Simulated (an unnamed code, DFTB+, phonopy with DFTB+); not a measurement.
# Li2HfN2 (P-3m1): a ladder for phonons, part 2 of 3

Wanted: phonons of Li2HfN2 (P-3m1) from tight binding beside DFT.

unnamed code; DFT LDA, scalar-relativistic, plane waves, PAW (first level; the others are named where they enter).

So far. Step 2 (A first look): A gap of 1.8 eV opens on this mesh, so the crystal is taken as an insulator; the start stands at -6.2 GPa. Step 4 (Tight relaxation): The pressure is down to 0.007 GPa, small enough for phonons. The relaxed cell has a = 3.199, c = 5.335 Å (conventional setting).

## 5. Linear response in the unnamed code

Linear response needs no supercell and no finite shift, so it serves as the reference. The response to a field is asked too, for the Born charges and infrared strengths. Its interpolated bands hold the LO-TO term, so only solved modes are compared with the displaced cells.

File input.yaml:

```yaml
crystal:
  lattice:
    - [3.1987609208, 2.9e-09, 0.0]
    - [-1.5993804629, 2.7702082166, 0.0]
    - [0.0, 0.0, 5.3347999559]
  atoms:
    - { symbol: Li, position: [0.6666666667, 0.3333333333, 0.3834555843] }
    - { symbol: Li, position: [0.3333333333, 0.6666666667, 0.6165444157] }
    - { symbol: Hf, position: [0.0, 0.0, 0.0] }
    - { symbol: "N", position: [0.6666666667, 0.3333333333, 0.7765702339] }
    - { symbol: "N", position: [0.3333333333, 0.6666666667, 0.2234297661] }
kpoints:
  mp_grid: { grid: [9, 9, 6] }
hamiltonian:
  xc: lda
scf:
  occupations: { method: fixed }
output:
  eigenvalues: true
phonons:
  method: dfpt
  dielectric: true
  rigid_motions: translations
  qmesh: [3, 3, 2]
  temperatures: { t_max: 1000, t_step: 50 }
  qpath:
    path:
      - [[0.0, 0.0, 0.0], [0.5, 0.0, 0.0], [0.33333333, 0.33333333, 0.0], [0.0, 0.0, 0.0], [0.0, 0.0, 0.5], [0.5, 0.0, 0.5], [0.33333333, 0.33333333, 0.5], [0.0, 0.0, 0.5]]
      - [[0.5, 0.0, 0.5], [0.5, 0.0, 0.0]]
      - [[0.33333333, 0.33333333, 0.5], [0.33333333, 0.33333333, 0.0]]
    npoints: 12
```

Command:

```
> dft run input.yaml --threads 2 --pin off --max-ram 5120MiB --backend cpu --events-out ev --progress --plain --runs-dir out
```

Numbers of over 12 decimals in the logs are rounded to 6 here.

Log:

```text
Warning: phonons: the dynamical matrix that this run interpolates holds no multipole term above the dipole-dipole one, and a site of this crystal is no centre of inversion, so its interpolated transverse optical and acoustic branches and sound speeds can stay off near Gamma, and the density of states and the thermodynamics with them. What a run solves at a wave vector of phonons.qpoints, Gamma apart, where the deck admits one, is free of this, and under fd what a larger phonons.supercell samples
[...]
Crystal: 5 atoms, lattice volume = 47.273 Å³
Basis set: ecut = 420 eV, 953 PW (Γ), exchange–correlation on 48×48×72 points (8 copies of the dense FFT grid, shifted against one another)
Bands: 26, of which v1, the nominal top of the filled ones, is band 21 counted from 1 (20 counted from 0)
Symmetry: 12 space group operations
k-points: 140 of 486 (irreducible under 2 space group operations, time reversal used)
[...]
SCF iter   1: F=—  HF=-16634.656999 eV  |F-HF|=—  |Δ(HF+E_count)|=         —  Δρ=1.40e-2  dr2=1.02e-1  ethr=1.77e-3  ⟨swp⟩=3.9  Hψ=11530  notcnv=0  defer=305
[...]
SCF iter   9: F=-16634.623147 eV  HF=-16634.623147 eV  |F-HF|=5.82e-11  |Δ(HF+E_count)|=  2.55e-11  Δρ=3.35e-7  dr2=7.03e-11  ethr=1.00e-12  ⟨swp⟩=11.8  Hψ=22085  notcnv=0
SCF 1 converged in 9 iterations: F = -16634.623147 eV  dr2 = 7.03e-11
[...]
NSCF: frozen V_eff on 4 k-points
DFPT response loops at Γ: preconditioner auto → Resta (q_TF=auto, 2.675 Å⁻¹)  ε∞=5.8 (no band partly filled); β = 1.00, the filter's whole step (`scf.mixing.beta` (0.50) is not read by the response loops at its default; to damp them type it under 1.00, their step now; it binds the ground state too); Broyden in place of MSR1
── the response to a field inside a basis, on 10×10×6 k-points: an SCF that follows is theirs, and a resumed run solves both again ──
Bands: 22, of which v1, the nominal top of the filled ones, is band 21 counted from 1 (20 counted from 0)
k-points: 165 of 600 (irreducible under 4 space group operations)
[...]
Eigensolver: Dense (165 Hₖ)
SCF iter   1: F=—  HF=-16634.625564 eV  |F-HF|=—  |Δ(HF+E_count)|=         —  Δρ=4.20e-4  dr2=1.28e-5  ethr=1.00e-1
[...]
SCF iter   4: F=-16634.625560 eV  HF=-16634.625560 eV  |F-HF|=2.22e-8  |Δ(HF+E_count)|=   9.09e-8  Δρ=6.73e-6  dr2=1.81e-8  ethr=1.77e-9
SCF 1 converged in 4 iterations: F = -16634.625560 eV  dr2 = 1.81e-8
[...]
DFPT response loops at q = (0, 0, -0.5) (fractional): preconditioner auto → Resta (q_TF=auto, 2.675 Å⁻¹)  ε∞=5.8 (no band partly filled); β = 1.00, the filter's whole step (`scf.mixing.beta` (0.50) is not read by the response loops at its default; to damp them type it under 1.00, their step now; it binds the ground state too); Broyden in place of MSR1
[...]
SCF converged after 9 iterations
Free energy (F): -16634.623147 eV
[...]
Internal energy: -16634.623147 eV  (E = F + TS)
E sigma→0 (E₀):  -16634.623147 eV
Fermi energy:    12.682659 eV
[...]
--- Band table (eV; the first three rows and the last of 140) ---
  k-point 0: bands = [... 17 lower, 9.6785, 12.2816, 12.6827, 12.6827, 16.1322, 16.1322, 16.5610, 17.7214, ... 1 higher]
  k-point 1: bands = [... 17 lower, 9.6987, 11.8995, 12.6255, 12.6255, 16.1066, 16.1066, 16.7120, 18.0066, ... 1 higher]
  k-point 2: bands = [... 17 lower, 9.7413, 11.0975, 12.5115, 12.5115, 16.0559, 16.0559, 16.9850, 18.7214, ... 1 higher]
  k-point 139: bands = [... 17 lower, 10.0391, 10.1945, 10.5418, 11.3721, 16.0297, 16.3763, 18.5487, 19.0074, ... 1 higher]
--- Phonons (Γ-DFPT): 6 representative perturbations + reference, on 140 of 486 k-points (Σ response iterations 23) ---
  k mesh reduced under 2 symmetry operations, with k and −k counted as one. Each operation leaves every solved perturbation unchanged. A smaller set is not considered because the run solves the response to a homogeneous field
  ASR residual: 1.334e-4 → 0.000e0 eV/Å²; symmetrization residual: 6.020e-6 eV/Å²
  ASR residual per site (eV/Å²): 3.60e-5 3.60e-5 1.33e-4 5.05e-5 5.05e-5
  Γ frequencies (cm⁻¹): 0.00 0.00 0.00 208.26 208.26 434.24 440.96 440.96 475.57 475.57 519.03 552.16 567.64 567.64 659.54
  ε∞ (high-frequency dielectric tensor):
        8.284745    -0.000000     0.000000
       -0.000000     8.284745    -0.000000
        0.000000    -0.000000     5.280036
  ε⁰ (static dielectric tensor: ions relaxed, cell fixed):
       40.063309     0.000000     0.000000
        0.000000    40.063309     0.000000
        0.000000     0.000000    11.786584
  ε⁰ − ε∞ (ionic part):
       31.778564     0.000000     0.000000
        0.000000    31.778564     0.000000
        0.000000     0.000000     6.506548
  softest optical mode at Γ: 208.26 cm⁻¹; the repairs (sum rule, projections) moved no ω² at Γ by more than (2.22 cm⁻¹)²
  Born effective charges Z* (e; rows j = field, columns β = displacement):
    site 0:
         0.69732   -0.00000    0.00000
        -0.00000    0.69732   -0.00000
         0.00000   -0.00000    1.24069
    site 1:
         0.69732   -0.00000    0.00000
        -0.00000    0.69732   -0.00000
         0.00000   -0.00000    1.24069
    site 2:
         6.11982   -0.00000    0.00000
        -0.00000    6.11982   -0.00000
         0.00000   -0.00000    2.46273
    site 3:
        -3.75722    0.00000   -0.00000
         0.00000   -3.75722    0.00000
        -0.00000    0.00000   -2.47205
    site 4:
        -3.75722    0.00000   -0.00000
         0.00000   -3.75722    0.00000
        -0.00000    0.00000   -2.47205
  Z* charge neutrality: 5.304e-3 e pre-enforcement
  solved inside a basis spanned on kpoints, on 10×10×6 k-points, its susceptibility summed on 16×16×8: ε∞ is read to err by 2.8e-2, Z* by 4.8e-2 e (field_mesh: kpoints solves on kpoints); Z* is corrected for what the basis lacks
  optical modes at Γ without the LO–TO term, one row a degenerate level:
      ω (cm⁻¹)  modes    IR ((D/Å)²/amu)
        208.26      2            49.6973
        434.24      1            17.9639
        440.96      2             0.0000
        475.57      2            59.4565
        519.03      1            13.1853
        552.16      1             0.0000
        567.64      2             0.0000
        659.54      1             0.0000
  optical modes at Γ + LO–TO along q̂ = [1.0000, 0.0000, 0.0000]:
      ω (cm⁻¹)  modes    IR ((D/Å)²/amu)
        208.26      1            24.8487
        319.51      1             3.6895
        434.24      1            17.9639
        440.96      2             0.0000
        475.57      1            29.7283
        519.03      1            13.1853
        552.16      1             0.0000
        567.64      2             0.0000
[...]
optical modes at Γ + LO–TO along q̂ = [0.0000, 1.0000, 0.0000]:
      ω (cm⁻¹)  modes    IR ((D/Å)²/amu)
[...]
552.16      1             0.0000
        567.64      2             0.0000
        659.54      1             0.0000
        681.67      1            50.8874
  optical modes at Γ + LO–TO along q̂ = [0.0000, 0.0000, 1.0000]:
      ω (cm⁻¹)  modes    IR ((D/Å)²/amu)
        208.26      2            49.6973
        440.96      2             0.0000
        475.57      2            59.4565
        478.58      1             0.7186
        552.16      1             0.0000
        567.64      2             0.0000
        659.54      1             0.0000
        703.62      1            30.4306
--- Phonons (arbitrary-q DFPT): 6 irreducible q on the 3×3×2 mesh ---
  q = [0.0000, 0.0000, 0.0000] (star 1, of the zone-centre solve; hermiticity 4.01e-7, symmetrization 1.99e-7): -0.00 0.00 0.00 208.26 208.26 434.24 440.96 440.96 475.57 475.57 519.03 552.16 567.64 567.64 659.54
  q = [0.0000, 0.0000, -0.5000] (star 1, 6 solved perturbations in 606 linear systems a pass and spin channel, the states on 140 of 486 k-point pairs; hermiticity 3.82e-5, symmetrization 1.91e-5): 68.65 68.65 113.70 291.46 291.46 333.56 333.56 465.33 538.45 538.45 545.88 545.88 554.28 640.67 718.37
  q = [0.0000, 0.3333, 0.0000] (star 6, 9 solved perturbations on 270 of 486 k-point pairs; hermiticity 3.75e-7, symmetrization 1.87e-8): 109.98 111.45 200.18 308.03 382.24 404.62 439.79 447.66 479.84 530.96 543.44 560.63 591.09 603.81 681.09
[...]
sum rule: each row above includes the acoustic sum rule's correction from the zone centre's row sums; it moved no ω² by more than (1.19 cm⁻¹)²
  mesh force constants: q→R imaginary residual 2.22e-16; ASR residual 1.334e-4 → 0.000e0 eV/Å²; symmetrization residual 8.882e-15 eV/Å²
  interpolated dispersion: 112 rows × 15 modes
  density of states and harmonic sums: on the 24×24×12 q-mesh, interpolated from the force constants of a 3×3×2 supercell (with the dipole–dipole term)
  largest difference from the sums on the solved wave vectors: F 2.98e-2 eV, S 4.44e-5 and C_V 1.41e-5 eV/K
  zero-point energy: 0.395905 eV/cell   skipped modes (ω ≤ 0): 3   left out of the sums: 2.89e-5 of the cell's modes: C_V's classical limit lies that fraction below 3 k_B per atom; for a crystal, a wire or a layer, F and S can be off by more, and a phonons.interpolated_qmesh denser along its periods is the remedy for the sampling
```

The job ended after 3.6 min (2 threads of AMD EPYC 9R45, shared host; peak memory 1.3 GiB).

Numbers from this step:

```yaml
sum_rule_residual_before_enforcement: 1.33e-4 eV/Å²
miss_of_the_charge_sum_rule: 0.005304 e
estimated_error_of_the_dielectric_tensor: 0.02766
estimated_error_of_the_born_charges: 0.04787 e
lowest_frequency_on_the_path: 0 cm⁻¹
share_of_modes_beyond_3i_cm_minus1_on_the_dense_interpolated_mesh: 0
mean_frequency: 425.8 cm⁻¹
debye_temperature_second_moment: 853 K
logarithmic_mean_frequency: 372.8 cm⁻¹
highest_optical_zone_centre_mode_no_lo_to_term: 659.5 cm⁻¹
lowest_optical_zone_centre_mode: 208.3 cm⁻¹
mean_high_frequency_dielectric_constant: 7.283
largest_born_charge_in_size_third_of_the_trace: 4.901 e
mean_static_dielectric_constant: 30.64
```

Frequencies (cm⁻¹) at each irreducible wavevector; negative means imaginary. Frequencies by wavevector:

```csv
q (fractions),star,mode 1,mode 2,mode 3,mode 4,mode 13,mode 14,mode 15
0 0 0,1,0,0,0,208.3,567.6,567.6,659.5
0 0 -0.5,1,68.65,68.65,113.7,291.5,554.3,640.7,718.4
0 0.3333 0,6,110,111.5,200.2,308,591.1,603.8,681.1
0 0.3333 -0.5,6,105.8,106.5,193.3,328.2,565.8,628.4,679.9
0.3333 0.3333 0,2,85.72,192.1,192.1,367.5,593.9,593.9,635
0.3333 0.3333 -0.5,2,104.7,195.7,195.7,359.9,599.1,599.1,630.1
```

No LO-TO term; unit eigenvectors of the mass-weighted matrix. The modes at Γ (shares of kinetic energy by element, %):

```csv
mode,frequency (cm⁻¹),Li %,Hf %,N %
1,0.0,6,81,13
2,0.0,6,81,13
3,0.0,6,81,13
4,208.3,28,19,53
5,208.3,28,19,53
6,434.2,1,15,85
7,441.0,43,0,57
8,441.0,43,0,57
9,475.6,66,0,34
10,475.6,66,0,34
11,519.0,93,4,3
12,552.2,76,0,24
13,567.6,57,0,43
14,567.6,57,0,43
15,659.5,24,0,76
```

Displacements in mode 5 (208.3 cm⁻¹), the largest set to 1:
```
Li1 -0.15  1.00  0.00
Li2 -0.15  1.00  0.00
Hf3  0.03 -0.23  0.00
N4  -0.14  0.97  0.00
N5  -0.14  0.97  0.00
```

Displacements in mode 12 (552.2 cm⁻¹), the largest set to 1:
```
Li1  0.00  0.00 -1.00
Li2  0.00  0.00  1.00
Hf3  0.00  0.00  0.00
N4   0.00  0.00  0.40
N5   0.00  0.00 -0.40
```

Transverse modes. Infrared lines, with heights relative to the strongest:

```csv
position (cm⁻¹),label,"IR intensity ((D/Å)²/amu), degenerate modes summed, relative"
208,Eu,84
434,A2u,30
441,Eg,0.0
476,Eu,100
519,A2u,22
552,A1g,0.0
568,Eg,0.0
660,A1g,0.0
```

The lowest mode on the 3×3×2 mesh, acoustic ones at Γ apart, lies at 69 cm⁻¹.

## 6. Relaxing the atoms, DFTB+ GFN1-xTB

The cell is kept, and the atoms are brought to rest at this level, so that the force constants belong to its own geometry. Extended tight binding keeps a minimal basis and fitted matrix elements, to save cost against DFT; its parameters were fitted to molecules.

This step: GFN1-xTB tight binding, periodic (DFTB+ 25.1).

File relax.py:

```python
import os
import numpy as np
from ase.io import read, write
from ase.units import Rydberg
from ase.calculators.dftb import Dftb
from ase.constraints import FixSymmetry
from ase.optimize import BFGS

def calculator(label):
    return Dftb(label=label, directory=label, kpts={'size': (9, 9, 6), 'gamma': True}, Hamiltonian_='xTB', Hamiltonian_Method='GFN1-xTB', Hamiltonian_SCCTolerance=1e-8, Hamiltonian_MaxSCCIterations=200, Hamiltonian_Filling='Fermi { Temperature [K] = 300 }', Hamiltonian_Mixer='Broyden { MixingParameter = 0.1 }')

atoms = read('POSCAR')
atoms.set_constraint(FixSymmetry(atoms))
atoms.calc = calculator('relax')
opt = BFGS(atoms, trajectory='relax.traj')
if not opt.run(fmax=0.002, steps=60):
    raise RuntimeError('relaxation not converged')
print('cell', atoms.cell.cellpar().round(4), 'volume per atom', round(atoms.get_volume() / len(atoms), 4))
atoms.set_constraint()
if not os.environ.get('OMPI_COMM_WORLD_RANK', '0').strip('0'):
    write('POSCAR_relaxed', atoms, format='vasp', direct=True, parallel=False)
```

File POSCAR:

```
Li Hf N 
 1.0000000000000000
     3.1987609208024810    0.0000000028933756    0.0000000000000000
    -1.5993804629069772    2.7702082166011635    0.0000000000000000
     0.0000000000000000    0.0000000000000000    5.3347999559000003
 Li  Hf  N  
   2   1   2
Direct
  0.6666666666666666  0.3333333333333333  0.3834555842999999
  0.3333333333333333  0.6666666666666666  0.6165444157000000
  0.0000000000000000  0.0000000000000000  0.0000000000000000
  0.6666666666666666  0.3333333333333333  0.7765702339000000
  0.3333333333333333  0.6666666666666666  0.2234297661000000
```

Command:

```
> OMP_NUM_THREADS=2 python relax.py
```

Log:

```text

```

The run was cut off at its time limit.

The time allotted to this level ran out, so this level gives no phonons.

## 7. Relaxing the cell, DFTB+ GFN1-xTB

A level has its own equilibrium cell, which is sought here; levels that aren't relaxed below take the first one's cell. 

relax.py, as its differences from that of step 6:

```diff
@@ -7,2 +7,3 @@
 from ase.optimize import BFGS
+from ase.filters import FrechetCellFilter
 
@@ -14,3 +15,3 @@
 atoms.calc = calculator('relax')
-opt = BFGS(atoms, trajectory='relax.traj')
+opt = BFGS(FrechetCellFilter(atoms), trajectory='relax.traj')
 if not opt.run(fmax=0.002, steps=60):
```

POSCAR is that of step 6.

Command:

```
> OMP_NUM_THREADS=2 python relax.py
```

Log:

```text

```

The run was cut off at its time limit.

The time allotted to this level ran out, so this level gives no phonons.

## 8. Atoms to rest in the given cell, DFTB+ GFN2-xTB

The cell is kept, and the atoms are brought to rest at this level, so that the force constants belong to its own geometry. Extended tight binding keeps a minimal basis and fitted matrix elements, to save cost against DFT; its parameters were fitted to molecules.

This step: GFN2-xTB tight binding, periodic (DFTB+ 25.1).

File relax.py:

```python
import os
import numpy as np
from ase.io import read, write
from ase.units import Rydberg
from ase.calculators.dftb import Dftb
from ase.constraints import FixSymmetry
from ase.optimize import BFGS

def calculator(label):
    return Dftb(label=label, directory=label, kpts={'size': (9, 9, 6), 'gamma': True}, Hamiltonian_='xTB', Hamiltonian_Method='GFN2-xTB', Hamiltonian_SCCTolerance=1e-8, Hamiltonian_MaxSCCIterations=200, Hamiltonian_Filling='Fermi { Temperature [K] = 300 }', Hamiltonian_Mixer='Broyden { MixingParameter = 0.1 }')

atoms = read('POSCAR')
atoms.set_constraint(FixSymmetry(atoms))
atoms.calc = calculator('relax')
opt = BFGS(atoms, trajectory='relax.traj')
if not opt.run(fmax=0.002, steps=60):
    raise RuntimeError('relaxation not converged')
print('cell', atoms.cell.cellpar().round(4), 'volume per atom', round(atoms.get_volume() / len(atoms), 4))
atoms.set_constraint()
if not os.environ.get('OMPI_COMM_WORLD_RANK', '0').strip('0'):
    write('POSCAR_relaxed', atoms, format='vasp', direct=True, parallel=False)
```

POSCAR is that of step 7.

Command:

```
> OMP_NUM_THREADS=2 python relax.py
```

Log:

```text

```

The run was cut off at its time limit.

The time allotted to this level ran out, so this level gives no phonons.

## 9. Relaxing the atoms, DFTB+ IPEA1-xTB

The cell is kept, and the atoms are brought to rest at this level, so that the force constants belong to its own geometry. Extended tight binding keeps a minimal basis and fitted matrix elements, to save cost against DFT; its parameters were fitted to molecules.

This step: IPEA1-xTB tight binding, periodic (DFTB+ 25.1).

relax.py, as its differences from that of step 8:

```diff
@@ -9,3 +9,3 @@
 def calculator(label):
-    return Dftb(label=label, directory=label, kpts={'size': (9, 9, 6), 'gamma': True}, Hamiltonian_='xTB', Hamiltonian_Method='GFN2-xTB', Hamiltonian_SCCTolerance=1e-8, Hamiltonian_MaxSCCIterations=200, Hamiltonian_Filling='Fermi { Temperature [K] = 300 }', Hamiltonian_Mixer='Broyden { MixingParameter = 0.1 }')
+    return Dftb(label=label, directory=label, kpts={'size': (9, 9, 6), 'gamma': True}, Hamiltonian_='xTB', Hamiltonian_Method='IPEA1-xTB', Hamiltonian_SCCTolerance=1e-8, Hamiltonian_MaxSCCIterations=200, Hamiltonian_Filling='Fermi { Temperature [K] = 300 }', Hamiltonian_Mixer='Broyden { MixingParameter = 0.1 }')
```

POSCAR is that of step 8.

Command:

```
> OMP_NUM_THREADS=2 python relax.py
```

Log:

```text
[clock times left out]
Step          Energy          fmax
BFGS:    0     -262.343082        0.323642
BFGS:    1     -262.346525        0.277722
BFGS:    2     -262.355239        0.053590
BFGS:    3     -262.355338        0.047370
BFGS:    4     -262.355621        0.000628
cell [  3.1988   3.1988   5.3348  90.      90.     120.    ] volume per atom 9.4546
```

Step by step:

| step | energy less that of the first step (eV) | largest force (eV/Å) |
| --- | --- | --- |
| 1 | 0.0000 | 0.3236 |
| 2 | -0.0034 | 0.2777 |
| 3 | -0.0122 | 0.0536 |
| 4 | -0.0123 | 0.0474 |
| 5 | -0.0125 | 0.0006 |

The atoms that moved most (Å):

```csv
atom,dx,dy,dz,length
N4,0.000,0.000,-0.034,0.034
N5,0.000,0.000,0.034,0.034
Li1,0.000,0.000,0.009,0.009
Li2,0.000,0.000,-0.009,0.009
```

Final coordinates:

```cif
data_structure
_symmetry_space_group_name_H-M 'P 1'
_symmetry_Int_Tables_number 1
_cell_length_a 3.1988
_cell_length_b 3.1988
_cell_length_c 5.3348
_cell_angle_alpha 90.000
_cell_angle_beta 90.000
_cell_angle_gamma 120.000
_cell_volume 47.27
loop_
_atom_site_label
_atom_site_type_symbol
_atom_site_fract_x
_atom_site_fract_y
_atom_site_fract_z
_atom_site_occupancy
Li1 Li 0.66667 0.33333 0.38514 1
Li2 Li 0.33333 0.66667 0.61486 1
Hf3 Hf 0.00000 0.00000 0.00000 1
N4 N 0.66667 0.33333 0.77013 1
N5 N 0.33333 0.66667 0.22987 1
```

The free energy falls by 2.5 meV an atom, and the optimiser's largest gradient ends at 6.3e-4 eV/Å.

(Part 2 of 3 ends here.)

[Host names and launcher messages were left out of these logs when they were recorded.]

[Logs are printed without paths, hosts, clocks, repeated set-up lines and the standing remarks that a program may print on its own settings, such as how far it seeks lower states.]

[Hosts, paths, dates, database ids (printed as entryN), source tags and the programs' standing remarks are cut or masked in the printed files.]
